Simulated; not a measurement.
# Starting-point dependence of the GW gap of KNbO3 (Amm2)

Aim: G0W0 for KNbO3 (Amm2) on several starting functionals, at one mesh, band count and screening cutoff.

Method: G0W0 on several functionals, plane waves, PAW.

## 1. Set-up

The structure is orthorhombic, space group Amm2 (No. 38). The conventional cell has a = 3.971 Å, b = 5.697 Å, c = 5.720 Å, α = 90.00°, β = 90.00°, γ = 90.00°. Nearest to K lie 12 O at 2.73 to 2.99 Å. Nearest to Nb lie 6 O at 1.88 to 2.16 Å. O has 2 Nb at 1.99 Å and 4 K at 2.73 to 2.99 Å nearest. Nearest to O lie 2 Nb at 1.88 to 2.16 Å and 4 K at 2.78 to 2.89 Å. Farther neighbours and most contacts between anions are not listed.

Geometry: measured cell, ions relaxed with LDA. The runs that relaxed it are not among those shown. The default PAW set here is soft_2. Its files were made with PBE.

## 2. G0W0 on LDA

G0W0 replaces the xc potential by the self-energy, built once from these orbitals. Only a window of levels is corrected, while the sums run over the empty bands that the input names.

This step: G0W0 on LDA, plane waves, PAW.

input.yaml

```yaml
crystal:
  lattice:
    - [3.971, 0.0, 0.0]
    - [0.0, 2.8485, 2.86]
    - [0.0, -2.8485, 2.86]
  atoms:
    - { symbol: K, position: [0.5, 0.5108966828, 0.5108966828] }
    - { symbol: Nb, position: [0.0, -0.0002492975, -0.0002492975] }
    - { symbol: O, position: [0.5, 0.0333973581, 0.0333973581] }
    - { symbol: O, position: [0.0, 0.5347895256, 0.0291657309] }
    - { symbol: O, position: [0.0, 0.0291657309, 0.5347895256] }
kpoints:
  mp_grid: { grid: [4, 4, 4] }
hamiltonian:
  xc: lda
scf:
  occupations: { method: fixed }
gw:
  n_empty_bands: 512
  ecut_chi: 230.0
  qp_bands: [v2, c2]
  qp_kpoints: band_edges
  screening: { model: contour_deformation }
```

On the command line:

```sh
$ dft run input.yaml --threads 3 --pin off --max-ram 92160MiB --backend cuda --events-out ev --progress --plain --runs-dir out --devices 1 --max-vram 13GiB  # rebuilt from the run's record
```

Numbers of over 12 decimals in the logs are rounded to 6 here.

Output:

```text
GPUs: using 1 of 1 available (devices: 1).
Engine: dft, x86_64-unknown-linux-gnu
Pseudopotentials: kind: paw
Pseudopotential: K, paw, valence charge 9, recommended cutoff 420 eV (normal), K.paw
Pseudopotential: Nb, paw, valence charge 13, recommended cutoff 420 eV (normal), Nb.paw
Pseudopotential: O, paw, valence charge 6, recommended cutoff 420 eV (normal), O.paw
Functional definition: SPW92
  exchange = slater_x
  correlation = pw_c
device memory: the entry about to start is reckoned to put 0.7 GiB on a device that reports 21.9 GiB free (of which the cap on the GPU budget leaves the run 13.0 GiB)
GPU FFT provider: cuFFT
GPU libraries: cuBLAS 13.8.2, cuFFT 12.4.0, cuSOLVER 12.3.4
Crystal: 5 atoms, lattice volume = 64.701 Å³
Basis set: ecut = 420 eV, 1277 PW (Γ)
Bands: 25, of which v1, the nominal top of the filled ones, is band 20 counted from 1 (19 counted from 0)
Symmetry: 4 space group operations
Space group: Amm2 (ITA 38), of the structure as read, at distance tolerance 4.0e-5 Å
k-points: 21 of 64 (time reversal used)
Non-local potential: K, projectors of the file, l = 0: 3, l = 1: 2, l = 2: 2
Non-local potential: Nb, projectors of the file, l = 0: 3, l = 1: 2, l = 2: 2, l = 3: 1
Non-local potential: O, projectors of the file, l = 0: 2, l = 1: 2, l = 2: 1
PAW form: soft (Blöchl's): semilocal exchange-correlation on the pseudo side does not see the compensation charge
PAW frozen core: K, regenerated for the run's functional, and the local potential with it (the file was generated under x = pbe(κ = 0.804, μ = 0.219515), c = pbe(β = 0.066725))
PAW frozen core: Nb, regenerated for the run's functional, and the local potential with it (the file was generated under x = pbe(κ = 0.804, μ = 0.219515), c = pbe(β = 0.066725))
PAW frozen core: O, regenerated for the run's functional, and the local potential with it (the file was generated under x = pbe(κ = 0.804, μ = 0.219515), c = pbe(β = 0.066725))
PAW one-centre angular grid: K, 110 points (default); XC on 64 Gauss nodes
PAW one-centre angular grid: Nb, 590 points (default); XC on 64 Gauss nodes
PAW one-centre angular grid: O, 110 points (default); XC on 64 Gauss nodes
Initial density: superposition of atomic densities (neutral atoms: chi_scale 0, normalization atom), corrected by the library's trained network
Initial wavefunctions: pseudopotential atomic-orbital guess
GPU buffer pool allocated for 19683 grid points (all kernels)
GPU transforms: local potential and band sums: pruned to the plane-wave sphere, on 27×27×27
Functional: x = slater, c = lda
SCF iter   1: F=—  HF=-7610.298980 eV  |F-HF|=—  |Δ(HF+E_count)|=         —  Δρ=1.90e-2  dr2=2.14e-1  ethr=1.77e-3  ⟨swp⟩=4.8  Hψ=2252  notcnv=0  defer=53
preconditioner: auto → Resta (q_TF=auto, 2.518 Å⁻¹)  ε∞=5.3  [insulator: Δε(μ)=1.719 eV  Ē_g=12.246 eV  n_scr=18 (ndim 8)  ℏωp=25.3 eV  f_vac=0.015  ε∞_Penn≈5.3]
SCF iter   2: F=—  HF=-7610.259059 eV  |F-HF|=—  |Δ(HF+E_count)|=   3.99e-2  Δρ=7.91e-3  dr2=3.11e-2  ethr=5.36e-4  ⟨swp⟩=2.0  Hψ=933  notcnv=0  defer=55
SCF iter   3: F=—  HF=-7610.252677 eV  |F-HF|=—  |Δ(HF+E_count)|=   6.38e-3  Δρ=2.95e-3  dr2=3.91e-3  ethr=7.77e-5  ⟨swp⟩=2.0  Hψ=772  notcnv=0  defer=61
SCF iter   4: F=—  HF=-7610.251495 eV  |F-HF|=—  |Δ(HF+E_count)|=   1.18e-3  Δρ=4.53e-4  dr2=1.16e-4  ethr=9.76e-6  ⟨swp⟩=2.5  Hψ=890  notcnv=0  defer=63
SCF iter   5: F=—  HF=-7610.251505 eV  |F-HF|=—  |Δ(HF+E_count)|=   1.00e-5  Δρ=3.99e-4  dr2=8.68e-5  ethr=2.91e-7  ⟨swp⟩=2.0  Hψ=797  notcnv=0  defer=25
SCF iter   6: F=—  HF=-7610.251490 eV  |F-HF|=—  |Δ(HF+E_count)|=   1.58e-5  Δρ=6.14e-5  dr2=2.73e-6  ethr=2.17e-7  ⟨swp⟩=2.0  Hψ=756  notcnv=0  defer=22
SCF iter   7: F=—  HF=-7610.251490 eV  |F-HF|=—  |Δ(HF+E_count)|=   3.66e-8  Δρ=2.04e-5  dr2=3.09e-7  ethr=6.84e-9  ⟨swp⟩=2.1  Hψ=692  notcnv=0  defer=22
SCF iter   8: F=-7610.251490 eV  HF=-7610.251490 eV  |F-HF|=1.24e-9  |Δ(HF+E_count)|=   1.42e-9  Δρ=3.79e-6  dr2=8.43e-9  ethr=2.50e-10  ⟨swp⟩=7.3  Hψ=1816  notcnv=0
SCF 1 converged in 8 iterations: F = -7610.251490 eV  dr2 = 8.43e-9
  greatest PAW one-centre occupation: 0.998 electrons in one spin orbital (limit 2), on the Nb atom at site 1 (counted from 0), in its partial waves of l = 0
device memory: the entry about to start is reckoned to put 0.7 GiB on a device that reports 21.8 GiB free (of which the cap on the GPU budget leaves the run 13.0 GiB)
NSCF: frozen V_eff on 21 k-points, pencils in batches of 32, up to order 100
the band table was solved once the SCF had ended and its energy, with any forces and stress, was formed, with the checks that follow a solve (2345 applications of the Hamiltonian). They found nothing against the state; the energy, forces and stress were not computed again (output.eigenvalues in the input reference)
device memory: the entry about to start is reckoned to put 5.2 GiB on a device that reports 21.7 GiB free (of which the cap on the GPU budget leaves the run 13.0 GiB)
NSCF: frozen V_eff on 21 k-points
G₀W₀ screening: q 1/21
[... further progress lines ...]
device memory: the entry about to start is reckoned to put 0.3 GiB on a device that reports 21.7 GiB free (of which the cap on the GPU budget leaves the run 13.0 GiB)
NSCF: frozen V_eff on 1 k-points
device memory: the entry about to start is reckoned to put 0.3 GiB on a device that reports 21.6 GiB free (of which the cap on the GPU budget leaves the run 13.0 GiB)
NSCF: frozen V_eff on 1 k-points
SCF converged after 8 iterations
Free energy (F): -7610.251490 eV
Harris-Foulkes:  -7610.251490 eV  (|F-HF|=1.24e-9)
Internal energy: -7610.251490 eV  (E = F + TS)
E sigma→0 (E₀):  -7610.251490 eV
Fermi energy:    7.869171 eV
--- Per-component energies (eV) ---
  E_band       = -236.763453
  E_kinetic    = 1170.589827
  E_local      = -2408.440180  (includes V_loc(G=0)·N_el)
  E_nonlocal   = 283.706215
  E_hartree    = 811.709590
  E_xc         = -525.600887
  E_vxc        = -656.708810  (∫ρ·V_xc dr)
  E_paw        = -4147.153278  (= ΣΔE_a)
  E_vpaw       = -249.337524  (= ΣTr[D̂ρ^β])
  E_aug_tail   = 0.007424  (compensation charges beyond the density's cutoff)
  E_ewald      = -2796.044160
  E_core_change = 0.973959  (= ΣΔE_core)
  E_smearing   = -0.000000  (= −TS)
  E_closure    = -0.000000  (closes the sum)
  Σ components = -7610.251490   (vs F -7610.251490, Δ=0.00e0)
--- Band table (eV; the first three rows and the last of 21) ---
  k-point 0: bands = [... 16 lower, 6.7235, 6.7293, 6.8913, 7.0212, 9.8340, 10.1812, 10.2696, 13.6689, ... 1 higher]
  k-point 1: bands = [... 16 lower, 6.3131, 6.5257, 6.6930, 6.9770, 10.0442, 11.1570, 11.1754, 13.6926, ... 1 higher]
  k-point 2: bands = [... 16 lower, 5.8703, 6.3029, 6.6689, 6.9486, 10.1088, 12.2096, 12.2590, 13.6788, ... 1 higher]
  k-point 20: bands = [... 16 lower, 4.0744, 7.7422, 7.8445, 7.8692, 13.1390, 13.2374, 13.3905, 16.4029, ... 1 higher]
--- G₀W₀: contour deformation, 7 samples at zero and on the imaginary axis and 2 off it, 64 q-points, 512 empty bands' worth ---
  eigenvalues of the whole cell's RPA ε∞ on this k-mesh (on a slab, of 1 + 4πα/V) = 4.9817, 5.3128, 5.5659; static W/v taken at q = 0 is 0.189177
  gw.qp_kpoints: band_edges: 12 of 21 stored k-points solved, in 1 pass; an edge of the gap read off the rows below is read off those points alone
    valence top: of the k-points left out ik 9 came nearest to being solved in a further pass, in band 20 (counted from 1, as in the quasiparticle table): it holds the edge there only if its correction is more favourable than any solved in that band by at least 0.536 eV; those differ by 0.054 eV
    conduction bottom: of the k-points left out ik 14 came nearest to being solved in a further pass, in band 21 (counted from 1, as in the quasiparticle table): it holds the edge there only if its correction is more favourable than any solved in that band by at least 0.514 eV; those differ by 0.086 eV
    ik  band        ε_KS         Σx   Σc(E_QP)       V_xc       Z   E_QP_lin       E_QP  E_QP is
     0    19      6.8913   -25.6497     4.2103   -20.8868  0.7171     6.3320     6.3387  root
     0    20      7.0212   -26.0817     4.2637   -21.2515  0.7197     6.4481     6.4548  root
     0    21      9.8340   -12.8755    -4.8229   -18.6697  0.7771    10.8177    10.8052  root
     0    22     10.1812   -13.6047    -4.6919   -19.2445  0.7717    11.1415    11.1291  root
     1    19      6.6930   -25.3041     3.8539   -20.8977  0.7234     6.1337     6.1405  root
     1    20      6.9770   -26.0221     4.2564   -21.1955  0.7205     6.4000     6.4068  root
     1    21     10.0442   -13.3329    -4.7870   -19.0806  0.7736    11.0175    11.0049  root
     1    22     11.1570   -14.2663    -4.9719   -20.2184  0.7546    12.1539    12.1370  root
     2    19      6.6689   -25.4492     3.8898   -21.0021  0.7242     6.1047     6.1116  root
     2    20      6.9486   -26.0979     4.2648   -21.2586  0.7215     6.3673     6.3742  root
     2    21     10.1088   -13.4195    -4.8469   -19.2313  0.7725    11.0867    11.0737  root
     2    22     12.2096   -15.0025    -5.4794   -21.4987  0.7315    13.2519    13.2264  root
     6    19      6.5567   -26.5472     4.2733   -21.6394  0.7291     5.9138     5.9223  root
     6    20      7.7072   -25.7682     4.3004   -20.9081  0.7167     7.1414     7.1475  root
     6    21     12.2012   -15.1020    -5.4746   -21.5975  0.7314    13.2480    13.2221  root
     6    22     12.2872   -15.0050    -5.5646   -21.5865  0.7296    13.3303    13.3040  root
     7    19      6.6907   -25.2210     3.9800   -20.6954  0.7223     6.1386     6.1451  root
     7    20      6.8008   -26.3048     4.2321   -21.4826  0.7234     6.2035     6.2107  root
     7    21     10.2789   -13.4900    -4.7131   -19.1767  0.7717    11.2656    11.2524  root
     7    22     10.9599   -14.1055    -4.9835   -20.0659  0.7592    11.9526    11.9367  root
    11    19      7.1566   -25.0872     4.3405   -20.1655  0.7129     6.5679     6.5754  root
    11    20      7.3791   -25.2892     4.3479   -20.3829  0.7125     6.8139     6.8207  root
    11    21     11.7707   -14.2058    -5.4096   -20.6199  0.7457    12.7963    12.7752  root
    11    22     12.5353   -14.4995    -5.8051   -21.3368  0.7294    13.5956    13.5675  root
[...]
19    19      7.1932   -25.0272     4.3385   -20.1251  0.7118     6.6225     6.6297  root
    19    20      7.3725   -25.2506     4.3454   -20.3527  0.7121     6.8134     6.8200  root
    19    21     11.7394   -14.1665    -5.3320   -20.5238  0.7500    12.7855    12.7647  root
    19    22     12.5469   -14.5787    -5.8425   -21.4401  0.7257    13.5934    13.5657  root
    20    19      7.8445   -25.9067     4.3270   -21.0438  0.7155     7.3029     7.3085  root
    20    20      7.8692   -25.9186     4.3224   -21.0599  0.7155     7.3273     7.3329  root
    20    21     13.1390   -14.6197    -6.2682   -21.9099  0.7107    14.1956    14.1610  root
    20    22     13.2374   -14.8420    -6.2666   -22.1625  0.7115    14.3282    14.2913  root
```

It took 39 s on 1 × NVIDIA H100 80GB HBM3 (shared by 6 runs) with 3 threads of AMD EPYC 7R13 (Zen 3), shared host; peak memory 2.2 GiB.

Numbers from this step:

| Property | Result |
| --- | --- |
| bands summed | 532 |
| RPA ε∞ on this mesh (eigenvalues) | 4.982, 5.313, 5.566 |
| plane waves in the screening matrix | 489 |
| q-points in the mesh | 64 |
| G0W0 gap on the mesh | 3.472 eV |
| k of the valence top | -0.5, -0.5, -0.5 |
| k of the conduction bottom | 0, 0, 0 |
| starting gap on the mesh | 1.965 eV |
| Z at the valence top | 0.7155 |
| Z at the conduction bottom | 0.7771 |
| least direct G0W0 gap on the computed points | 4.350 eV |

The gap on the mesh goes from 1.96 eV to 3.47 eV, a correction of +1.51 eV. Between the two edge states, bare exchange in place of the xc potential would open the gap by 10.65 eV, and correlation takes back 9.15 eV.

(Continued in part 2 of 2.)

[Paths, hosts, dates, memory and timing lines, banners, echoed tables and standing remarks are left out of the program output.]

[Logs are printed without paths, hosts, clocks, repeated set-up lines and the standing remarks that a program may print on its own settings, such as how far it seeks lower states.]

[Runs of the session that timed out or met a known fault of the program may be left out.]

[Cells called generated may have been cut or substituted from an entry of the Crystallography Open Database or the Materials Project.]

[Hosts, paths, dates, database ids (printed as entryN), source tags and the programs' standing remarks are cut or masked in the printed files.]
